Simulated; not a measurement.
# Collinear magnetic orders of LiCu2O2, part 3 of 5

Wanted: the moments of LiCu2O2 and the energy of each order that was tried.

Plane-wave spin-polarised DFT; first run at PBEsol with U = 6 eV on Cu d; each input names its own settings.

So far, largest site moment (μB): 0.579 in steps 2, 3 and 4.

**5. Order 4, typed as antiferro ++−−−++−**

Level of this step: PBEsol with U = 6 eV on Cu d; plane-wave spin-polarised DFT, collinear, default PAW files, self-consistent single point.

To compare like with like, the orbital state of the lowest run so far is carried over.

input.yaml

```yaml
crystal:
  lattice:
    - [5.66531787, 0.0, 0.0]
    - [0.0, 2.84846908, 0.0]
    - [0.0, 0.0, 12.35734477]
  atoms:
    - { symbol: Li, position: [0.87084595, 0.75, 0.42806636] }
    - { symbol: Li, position: [0.12915405, 0.25, 0.57193364] }
    - { symbol: Li, position: [0.37084595, 0.75, 0.07193364] }
    - { symbol: Li, position: [0.62915405, 0.25, 0.92806636] }
    - { symbol: Cu, position: [0.62130295, 0.25, 0.59739208], spin: 1.0 }
    - { symbol: Cu, position: [0.12130295, 0.25, 0.90260792], spin: 1.0 }
    - { symbol: Cu, position: [0.87869705, 0.75, 0.09739208], spin: -1.0 }
    - { symbol: Cu, position: [0.62125199, 0.25, 0.24327919], spin: -1.0 }
    - { symbol: Cu, position: [0.37874801, 0.75, 0.75672081], spin: -1.0 }
    - { symbol: Cu, position: [0.12125199, 0.25, 0.25672081], spin: 1.0 }
    - { symbol: Cu, position: [0.87874801, 0.75, 0.74327919], spin: 1.0 }
    - { symbol: Cu, position: [0.37869705, 0.75, 0.40260792], spin: -1.0 }
    - { symbol: O, position: [0.38283404, 0.75, 0.60700474] }
    - { symbol: O, position: [0.11716596, 0.25, 0.10700474] }
    - { symbol: O, position: [0.88283404, 0.75, 0.89299526] }
    - { symbol: O, position: [0.63619375, 0.25, 0.0924948] }
    - { symbol: O, position: [0.36380625, 0.75, 0.9075052] }
    - { symbol: O, position: [0.13619375, 0.25, 0.4075052] }
    - { symbol: O, position: [0.61716596, 0.25, 0.39299526] }
    - { symbol: O, position: [0.86380625, 0.75, 0.5924948] }
magnetization:
  spin_polarized: true
kpoints:
  mp_grid: { grid: [6, 12, 4] }
hamiltonian:
  xc: pbesol
  hubbard:
    occupation_matrices:
      a4_more:
        matrix:
          - [0.9804, 0.0022, 0.0, -0.0009, 0.0]
          - [0.0022, 0.9977, 0.0, 0.0001, 0.0]
          - [0.0, 0.0, 0.998, 0.0, -0.0001]
          - [-0.0009, 0.0001, 0.0, 0.9979, 0.0]
          - [0.0, 0.0, -0.0001, 0.0, 0.9946]
      a4_less:
        matrix:
          - [0.977, 0.0026, 0.0, -0.0012, 0.0]
          - [0.0026, 0.9977, 0.0, 0.0001, 0.0]
          - [0.0, 0.0, 0.9955, 0.0, -0.0367]
          - [-0.0012, 0.0001, 0.0, 0.9979, 0.0]
          - [0.0, 0.0, -0.0367, 0.0, 0.4659]
      a5_more:
        matrix:
          - [0.9804, -0.0022, 0.0, -0.0009, 0.0]
          - [-0.0022, 0.9977, 0.0, -0.0001, 0.0]
          - [0.0, 0.0, 0.998, 0.0, 0.0001]
          - [-0.0009, -0.0001, 0.0, 0.9979, 0.0]
          - [0.0, 0.0, 0.0001, 0.0, 0.9946]
      a5_less:
        matrix:
          - [0.977, -0.0026, 0.0, -0.0012, 0.0]
          - [-0.0026, 0.9977, 0.0, -0.0001, 0.0]
          - [0.0, 0.0, 0.9955, 0.0, 0.0367]
          - [-0.0012, -0.0001, 0.0, 0.9979, 0.0]
          - [0.0, 0.0, 0.0367, 0.0, 0.4659]
      a6_more:
        matrix:
          - [0.9804, -0.0022, 0.0, -0.0009, 0.0]
          - [-0.0022, 0.9977, 0.0, -0.0001, 0.0]
          - [0.0, 0.0, 0.998, 0.0, 0.0001]
          - [-0.0009, -0.0001, 0.0, 0.9979, 0.0]
          - [0.0, 0.0, 0.0001, 0.0, 0.9946]
      a6_less:
        matrix:
          - [0.977, -0.0026, 0.0, -0.0012, 0.0]
          - [-0.0026, 0.9977, 0.0, -0.0001, 0.0]
          - [0.0, 0.0, 0.9955, 0.0, 0.0367]
          - [-0.0012, -0.0001, 0.0, 0.9979, 0.0]
          - [0.0, 0.0, 0.0367, 0.0, 0.4659]
      a7_more:
        matrix:
          - [0.9002, -0.0024, 0.0, -0.0003, 0.0]
          - [-0.0024, 0.9979, 0.0, -0.0001, 0.0]
          - [0.0, 0.0, 0.9979, 0.0, -0.0005]
          - [-0.0003, -0.0001, 0.0, 0.9951, 0.0]
          - [0.0, 0.0, -0.0005, 0.0, 0.9951]
      a7_less:
        matrix:
          - [0.8951, -0.0087, 0.0, -0.0006, 0.0]
          - [-0.0087, 0.9925, 0.0, -0.0003, 0.0]
          - [0.0, 0.0, 0.9929, 0.0, 0.0006]
          - [-0.0006, -0.0003, 0.0, 0.995, 0.0]
          - [0.0, 0.0, 0.0006, 0.0, 0.9949]
      a8_more:
        matrix:
          - [0.9002, -0.0024, 0.0, -0.0003, 0.0]
          - [-0.0024, 0.9979, 0.0, -0.0001, 0.0]
          - [0.0, 0.0, 0.9979, 0.0, -0.0005]
          - [-0.0003, -0.0001, 0.0, 0.9951, 0.0]
          - [0.0, 0.0, -0.0005, 0.0, 0.9951]
      a8_less:
        matrix:
          - [0.8951, -0.0087, 0.0, -0.0006, 0.0]
          - [-0.0087, 0.9925, 0.0, -0.0003, 0.0]
          - [0.0, 0.0, 0.9929, 0.0, 0.0006]
          - [-0.0006, -0.0003, 0.0, 0.995, 0.0]
          - [0.0, 0.0, 0.0006, 0.0, 0.9949]
      a9_more:
        matrix:
          - [0.9002, 0.0024, 0.0, -0.0003, 0.0]
          - [0.0024, 0.9979, 0.0, 0.0001, 0.0]
          - [0.0, 0.0, 0.9979, 0.0, 0.0005]
          - [-0.0003, 0.0001, 0.0, 0.9951, 0.0]
          - [0.0, 0.0, 0.0005, 0.0, 0.9951]
      a9_less:
        matrix:
          - [0.8951, 0.0087, 0.0, -0.0006, 0.0]
          - [0.0087, 0.9925, 0.0, 0.0003, 0.0]
          - [0.0, 0.0, 0.9929, 0.0, -0.0006]
          - [-0.0006, 0.0003, 0.0, 0.995, 0.0]
          - [0.0, 0.0, -0.0006, 0.0, 0.9949]
      a10_more:
        matrix:
          - [0.9002, 0.0024, 0.0, -0.0003, 0.0]
          - [0.0024, 0.9979, 0.0, 0.0001, 0.0]
          - [0.0, 0.0, 0.9979, 0.0, 0.0005]
          - [-0.0003, 0.0001, 0.0, 0.9951, 0.0]
          - [0.0, 0.0, 0.0005, 0.0, 0.9951]
      a10_less:
        matrix:
          - [0.8951, 0.0087, 0.0, -0.0006, 0.0]
          - [0.0087, 0.9925, 0.0, 0.0003, 0.0]
          - [0.0, 0.0, 0.9929, 0.0, -0.0006]
          - [-0.0006, 0.0003, 0.0, 0.995, 0.0]
          - [0.0, 0.0, -0.0006, 0.0, 0.9949]
      a11_more:
        matrix:
          - [0.9804, 0.0022, 0.0, -0.0009, 0.0]
          - [0.0022, 0.9977, 0.0, 0.0001, 0.0]
          - [0.0, 0.0, 0.998, 0.0, -0.0001]
          - [-0.0009, 0.0001, 0.0, 0.9979, 0.0]
          - [0.0, 0.0, -0.0001, 0.0, 0.9946]
      a11_less:
        matrix:
          - [0.977, 0.0026, 0.0, -0.0012, 0.0]
          - [0.0026, 0.9977, 0.0, 0.0001, 0.0]
          - [0.0, 0.0, 0.9955, 0.0, -0.0367]
          - [-0.0012, 0.0001, 0.0, 0.9979, 0.0]
          - [0.0, 0.0, -0.0367, 0.0, 0.4659]
    sites:
      - { site: 4, l: d, u_eff: 6.0, starting_ns: [{ spin: up, occupation_matrix: a4_more }, { spin: down, occupation_matrix: a4_less }] }
      - { site: 5, l: d, u_eff: 6.0, starting_ns: [{ spin: up, occupation_matrix: a5_more }, { spin: down, occupation_matrix: a5_less }] }
      - { site: 6, l: d, u_eff: 6.0, starting_ns: [{ spin: up, occupation_matrix: a6_less }, { spin: down, occupation_matrix: a6_more }] }
      - { site: 7, l: d, u_eff: 6.0, starting_ns: [{ spin: up, occupation_matrix: a7_less }, { spin: down, occupation_matrix: a7_more }] }
      - { site: 8, l: d, u_eff: 6.0, starting_ns: [{ spin: up, occupation_matrix: a8_less }, { spin: down, occupation_matrix: a8_more }] }
      - { site: 9, l: d, u_eff: 6.0, starting_ns: [{ spin: up, occupation_matrix: a9_more }, { spin: down, occupation_matrix: a9_less }] }
      - { site: 10, l: d, u_eff: 6.0, starting_ns: [{ spin: up, occupation_matrix: a10_more }, { spin: down, occupation_matrix: a10_less }] }
      - { site: 11, l: d, u_eff: 6.0, starting_ns: [{ spin: up, occupation_matrix: a11_less }, { spin: down, occupation_matrix: a11_more }] }
scf:
  occupations: { method: fermi_dirac, width: 0.05 }
  lower_state_search: "off"
checkpoint:
  write: ground.run
  compress: false
  write_wavefunctions: false
  write_every: 100000
```

The run is started by

```console
$ dft run input.yaml --threads 32 --pin off --max-ram 92160MiB --backend cuda --events-out ev --progress --plain --runs-dir out --max-vram 78GiB
```

Numbers of over 12 decimals in the logs are rounded to 6 here.

The program printed:

```text
[...]
GPU FFT provider: cuFFT
GPU libraries: cuBLAS 13.8.1, cuFFT 12.4.0, cuSOLVER 12.3.2
[...]
Crystal: 20 atoms, lattice volume = 199.416 Å³
Basis set: ecut = 420 eV, 3927 PW (Γ)
Bands: 132, of which v1, the nominal top of the filled ones, is band 106 counted from 1 (105 counted from 0)
Symmetry: 2 space group operations
[...]
Free energy (F): -58000.618484 eV
[...]
Internal energy: -58000.618468 eV  (E = F + TS)
E sigma→0 (E₀):  -58000.618476 eV
Entropy (-TS):   -0.000015 eV (-0.001 meV/atom)
Fermi energy:    10.090106 eV
[...]
--- Specified on-site occupations, and those of the state reported ---
  electrons in the specified blocks: 76.6368 specified, 76.6507 found
[...]
and 8 further, of a largest change up to 0.0005
Occupation matrices written to <dir>
[key lines of the parts left out:]
SCF converged after 17 iterations
Magnetization: -0.0000 μB (106.0000 up, 106.0000 down)
```

The job ended after 9.2 s (1 × NVIDIA GB200 with 32 threads of Arm Neoverse V2, shared host; peak memory 1.7 GiB).

The run ends antiferromagnetic, with moments up to 0.579 μB; some typed moments fell under 0.15 μB, 0.127 meV an atom below the first run in free energy.

**6. Start 5: antiferro q=(1/2,0,0) +−−++−−+−+−+−+−+**

Wavevectors q are in fractions of the reciprocal vectors of the first cell as typed.

The shells start from the occupation matrices of the lowest run so far, in the hope that the orders share one orbital state.

The cell is doubled to 40 atoms to hold this order.

input.yaml

```yaml
crystal:
  lattice:
    - [11.33063574, 0.0, 0.0]
    - [0.0, 2.84846908, 0.0]
    - [0.0, 0.0, 12.35734477]
  atoms:
    - { symbol: Li, position: [0.435422975, 0.75, 0.42806636] }
    - { symbol: Li, position: [0.935422975, 0.75, 0.42806636] }
    - { symbol: Li, position: [0.064577025, 0.25, 0.57193364] }
    - { symbol: Li, position: [0.564577025, 0.25, 0.57193364] }
    - { symbol: Li, position: [0.185422975, 0.75, 0.07193364] }
    - { symbol: Li, position: [0.685422975, 0.75, 0.07193364] }
    - { symbol: Li, position: [0.314577025, 0.25, 0.92806636] }
    - { symbol: Li, position: [0.814577025, 0.25, 0.92806636] }
    - { symbol: Cu, position: [0.310651475, 0.25, 0.59739208], spin: 1.0 }
    - { symbol: Cu, position: [0.810651475, 0.25, 0.59739208], spin: -1.0 }
    - { symbol: Cu, position: [0.060651475, 0.25, 0.90260792], spin: -1.0 }
    - { symbol: Cu, position: [0.560651475, 0.25, 0.90260792], spin: 1.0 }
    - { symbol: Cu, position: [0.439348525, 0.75, 0.09739208], spin: 1.0 }
    - { symbol: Cu, position: [0.939348525, 0.75, 0.09739208], spin: -1.0 }
    - { symbol: Cu, position: [0.310625995, 0.25, 0.24327919], spin: -1.0 }
    - { symbol: Cu, position: [0.810625995, 0.25, 0.24327919], spin: 1.0 }
    - { symbol: Cu, position: [0.189374005, 0.75, 0.75672081], spin: -1.0 }
    - { symbol: Cu, position: [0.689374005, 0.75, 0.75672081], spin: 1.0 }
    - { symbol: Cu, position: [0.060625995, 0.25, 0.25672081], spin: -1.0 }
    - { symbol: Cu, position: [0.560625995, 0.25, 0.25672081], spin: 1.0 }
    - { symbol: Cu, position: [0.439374005, 0.75, 0.74327919], spin: -1.0 }
    - { symbol: Cu, position: [0.939374005, 0.75, 0.74327919], spin: 1.0 }
    - { symbol: Cu, position: [0.189348525, 0.75, 0.40260792], spin: -1.0 }
    - { symbol: Cu, position: [0.689348525, 0.75, 0.40260792], spin: 1.0 }
    - { symbol: O, position: [0.19141702, 0.75, 0.60700474] }
    - { symbol: O, position: [0.69141702, 0.75, 0.60700474] }
    - { symbol: O, position: [0.05858298, 0.25, 0.10700474] }
    - { symbol: O, position: [0.55858298, 0.25, 0.10700474] }
    - { symbol: O, position: [0.44141702, 0.75, 0.89299526] }
    - { symbol: O, position: [0.94141702, 0.75, 0.89299526] }
    - { symbol: O, position: [0.318096875, 0.25, 0.0924948] }
    - { symbol: O, position: [0.818096875, 0.25, 0.0924948] }
    - { symbol: O, position: [0.181903125, 0.75, 0.9075052] }
    - { symbol: O, position: [0.681903125, 0.75, 0.9075052] }
    - { symbol: O, position: [0.068096875, 0.25, 0.4075052] }
    - { symbol: O, position: [0.568096875, 0.25, 0.4075052] }
    - { symbol: O, position: [0.30858298, 0.25, 0.39299526] }
    - { symbol: O, position: [0.80858298, 0.25, 0.39299526] }
    - { symbol: O, position: [0.431903125, 0.75, 0.5924948] }
    - { symbol: O, position: [0.931903125, 0.75, 0.5924948] }
magnetization:
  spin_polarized: true
kpoints:
  mp_grid: { grid: [3, 12, 4] }
hamiltonian:
  xc: pbesol
  hubbard:
    occupation_matrices:
      a4_more:
        matrix:
          - [0.9804, 0.0022, 0.0, -0.0009, 0.0]
          - [0.0022, 0.9977, 0.0, 0.0001, 0.0]
          - [0.0, 0.0, 0.998, 0.0, -0.0001]
          - [-0.0009, 0.0001, 0.0, 0.9979, 0.0]
          - [0.0, 0.0, -0.0001, 0.0, 0.9946]
      a4_less:
        matrix:
          - [0.977, 0.0026, 0.0, -0.0012, 0.0]
          - [0.0026, 0.9977, 0.0, 0.0001, 0.0]
          - [0.0, 0.0, 0.9955, 0.0, -0.0367]
          - [-0.0012, 0.0001, 0.0, 0.9979, 0.0]
          - [0.0, 0.0, -0.0367, 0.0, 0.4659]
      a5_more:
        matrix:
          - [0.9804, -0.0022, 0.0, -0.0009, 0.0]
          - [-0.0022, 0.9977, 0.0, -0.0001, 0.0]
          - [0.0, 0.0, 0.998, 0.0, 0.0001]
          - [-0.0009, -0.0001, 0.0, 0.9979, 0.0]
          - [0.0, 0.0, 0.0001, 0.0, 0.9946]
      a5_less:
        matrix:
          - [0.977, -0.0026, 0.0, -0.0012, 0.0]
          - [-0.0026, 0.9977, 0.0, -0.0001, 0.0]
          - [0.0, 0.0, 0.9955, 0.0, 0.0367]
          - [-0.0012, -0.0001, 0.0, 0.9979, 0.0]
          - [0.0, 0.0, 0.0367, 0.0, 0.4659]
      a6_more:
        matrix:
          - [0.9804, -0.0022, 0.0, -0.0009, 0.0]
          - [-0.0022, 0.9977, 0.0, -0.0001, 0.0]
          - [0.0, 0.0, 0.998, 0.0, 0.0001]
          - [-0.0009, -0.0001, 0.0, 0.9979, 0.0]
          - [0.0, 0.0, 0.0001, 0.0, 0.9946]
      a6_less:
        matrix:
          - [0.977, -0.0026, 0.0, -0.0012, 0.0]
          - [-0.0026, 0.9977, 0.0, -0.0001, 0.0]
          - [0.0, 0.0, 0.9955, 0.0, 0.0367]
          - [-0.0012, -0.0001, 0.0, 0.9979, 0.0]
          - [0.0, 0.0, 0.0367, 0.0, 0.4659]
      a7_more:
        matrix:
          - [0.9002, -0.0024, 0.0, -0.0003, 0.0]
          - [-0.0024, 0.9979, 0.0, -0.0001, 0.0]
          - [0.0, 0.0, 0.9979, 0.0, -0.0005]
          - [-0.0003, -0.0001, 0.0, 0.9951, 0.0]
          - [0.0, 0.0, -0.0005, 0.0, 0.9951]
      a7_less:
        matrix:
          - [0.8951, -0.0087, 0.0, -0.0006, 0.0]
          - [-0.0087, 0.9925, 0.0, -0.0003, 0.0]
          - [0.0, 0.0, 0.9929, 0.0, 0.0006]
          - [-0.0006, -0.0003, 0.0, 0.995, 0.0]
          - [0.0, 0.0, 0.0006, 0.0, 0.9949]
      a8_more:
        matrix:
          - [0.9002, -0.0024, 0.0, -0.0003, 0.0]
          - [-0.0024, 0.9979, 0.0, -0.0001, 0.0]
          - [0.0, 0.0, 0.9979, 0.0, -0.0005]
          - [-0.0003, -0.0001, 0.0, 0.9951, 0.0]
          - [0.0, 0.0, -0.0005, 0.0, 0.9951]
      a8_less:
        matrix:
          - [0.8951, -0.0087, 0.0, -0.0006, 0.0]
          - [-0.0087, 0.9925, 0.0, -0.0003, 0.0]
          - [0.0, 0.0, 0.9929, 0.0, 0.0006]
          - [-0.0006, -0.0003, 0.0, 0.995, 0.0]
          - [0.0, 0.0, 0.0006, 0.0, 0.9949]
      a9_more:
        matrix:
          - [0.9002, 0.0024, 0.0, -0.0003, 0.0]
          - [0.0024, 0.9979, 0.0, 0.0001, 0.0]
          - [0.0, 0.0, 0.9979, 0.0, 0.0005]
          - [-0.0003, 0.0001, 0.0, 0.9951, 0.0]
          - [0.0, 0.0, 0.0005, 0.0, 0.9951]
      a9_less:
        matrix:
          - [0.8951, 0.0087, 0.0, -0.0006, 0.0]
          - [0.0087, 0.9925, 0.0, 0.0003, 0.0]
          - [0.0, 0.0, 0.9929, 0.0, -0.0006]
          - [-0.0006, 0.0003, 0.0, 0.995, 0.0]
          - [0.0, 0.0, -0.0006, 0.0, 0.9949]
      a10_more:
        matrix:
          - [0.9002, 0.0024, 0.0, -0.0003, 0.0]
          - [0.0024, 0.9979, 0.0, 0.0001, 0.0]
          - [0.0, 0.0, 0.9979, 0.0, 0.0005]
          - [-0.0003, 0.0001, 0.0, 0.9951, 0.0]
          - [0.0, 0.0, 0.0005, 0.0, 0.9951]
      a10_less:
        matrix:
          - [0.8951, 0.0087, 0.0, -0.0006, 0.0]
          - [0.0087, 0.9925, 0.0, 0.0003, 0.0]
          - [0.0, 0.0, 0.9929, 0.0, -0.0006]
          - [-0.0006, 0.0003, 0.0, 0.995, 0.0]
          - [0.0, 0.0, -0.0006, 0.0, 0.9949]
      a11_more:
        matrix:
          - [0.9804, 0.0022, 0.0, -0.0009, 0.0]
          - [0.0022, 0.9977, 0.0, 0.0001, 0.0]
          - [0.0, 0.0, 0.998, 0.0, -0.0001]
          - [-0.0009, 0.0001, 0.0, 0.9979, 0.0]
          - [0.0, 0.0, -0.0001, 0.0, 0.9946]
      a11_less:
        matrix:
          - [0.977, 0.0026, 0.0, -0.0012, 0.0]
          - [0.0026, 0.9977, 0.0, 0.0001, 0.0]
          - [0.0, 0.0, 0.9955, 0.0, -0.0367]
          - [-0.0012, 0.0001, 0.0, 0.9979, 0.0]
          - [0.0, 0.0, -0.0367, 0.0, 0.4659]
    sites:
      - { site: 8, l: d, u_eff: 6.0, starting_ns: [{ spin: up, occupation_matrix: a4_more }, { spin: down, occupation_matrix: a4_less }] }
      - { site: 9, l: d, u_eff: 6.0, starting_ns: [{ spin: up, occupation_matrix: a4_less }, { spin: down, occupation_matrix: a4_more }] }
      - { site: 10, l: d, u_eff: 6.0, starting_ns: [{ spin: up, occupation_matrix: a5_less }, { spin: down, occupation_matrix: a5_more }] }
      - { site: 11, l: d, u_eff: 6.0, starting_ns: [{ spin: up, occupation_matrix: a5_more }, { spin: down, occupation_matrix: a5_less }] }
      - { site: 12, l: d, u_eff: 6.0, starting_ns: [{ spin: up, occupation_matrix: a6_more }, { spin: down, occupation_matrix: a6_less }] }
      - { site: 13, l: d, u_eff: 6.0, starting_ns: [{ spin: up, occupation_matrix: a6_less }, { spin: down, occupation_matrix: a6_more }] }
      - { site: 14, l: d, u_eff: 6.0, starting_ns: [{ spin: up, occupation_matrix: a7_less }, { spin: down, occupation_matrix: a7_more }] }
      - { site: 15, l: d, u_eff: 6.0, starting_ns: [{ spin: up, occupation_matrix: a7_more }, { spin: down, occupation_matrix: a7_less }] }
      - { site: 16, l: d, u_eff: 6.0, starting_ns: [{ spin: up, occupation_matrix: a8_less }, { spin: down, occupation_matrix: a8_more }] }
      - { site: 17, l: d, u_eff: 6.0, starting_ns: [{ spin: up, occupation_matrix: a8_more }, { spin: down, occupation_matrix: a8_less }] }
      - { site: 18, l: d, u_eff: 6.0, starting_ns: [{ spin: up, occupation_matrix: a9_less }, { spin: down, occupation_matrix: a9_more }] }
      - { site: 19, l: d, u_eff: 6.0, starting_ns: [{ spin: up, occupation_matrix: a9_more }, { spin: down, occupation_matrix: a9_less }] }
      - { site: 20, l: d, u_eff: 6.0, starting_ns: [{ spin: up, occupation_matrix: a10_less }, { spin: down, occupation_matrix: a10_more }] }
      - { site: 21, l: d, u_eff: 6.0, starting_ns: [{ spin: up, occupation_matrix: a10_more }, { spin: down, occupation_matrix: a10_less }] }
      - { site: 22, l: d, u_eff: 6.0, starting_ns: [{ spin: up, occupation_matrix: a11_less }, { spin: down, occupation_matrix: a11_more }] }
      - { site: 23, l: d, u_eff: 6.0, starting_ns: [{ spin: up, occupation_matrix: a11_more }, { spin: down, occupation_matrix: a11_less }] }
scf:
  occupations: { method: fermi_dirac, width: 0.05 }
  lower_state_search: "off"
checkpoint:
  write: ground.run
  compress: false
  write_wavefunctions: false
  write_every: 100000
```

The program printed:

```text
[...]
Crystal: 40 atoms, lattice volume = 398.833 Å³
Basis set: ecut = 420 eV, 7809 PW (Γ)
Bands: 264, of which v1, the nominal top of the filled ones, is band 212 counted from 1 (211 counted from 0)
Symmetry: 2 space group operations
[...]
k-points: 49 of 144 (time reversal used)
[...]
Free energy (F): -116001.290100 eV
[...]
Internal energy: -116001.290089 eV  (E = F + TS)
E sigma→0 (E₀):  -116001.290095 eV
Entropy (-TS):   -0.000011 eV (-0.000 meV/atom)
Fermi energy:    10.074350 eV
[...]
--- Specified on-site occupations, and those of the state reported ---
  electrons in the specified blocks: 153.2736 specified, 153.3316 found
[...]
and 24 further, of a largest change up to 0.0056
Occupation matrices written to <dir>
[key lines of the parts left out:]
SCF converged after 17 iterations
Magnetization: 0.0000 μB (212.0000 up, 212.0000 down)
```

Elapsed: 10 s, on 1 × NVIDIA GB200 with 32 threads; peak memory 2.6 GiB; 2.1 min of CPU time.

The run ends antiferromagnetic, with moments up to 0.575 μB; some typed moments fell under 0.15 μB, 1.46 meV an atom below the first run in free energy.

(Part 3 of 5 ends here.)

[Logs and program files are shortened in this print: banners, set-up blocks, solver, clock and traceback lines can be left out without a mark of their own.]

[Logs are printed without paths, hosts, clocks, repeated set-up lines and the standing remarks that a program may print on its own settings, such as how far it seeks lower states.]

[Hosts, paths, dates, database ids (printed as entryN), source tags and the programs' standing remarks are cut or masked in the printed files.]

[Where a cell is said to come from a database of computed structures, the database is the Materials Project.]
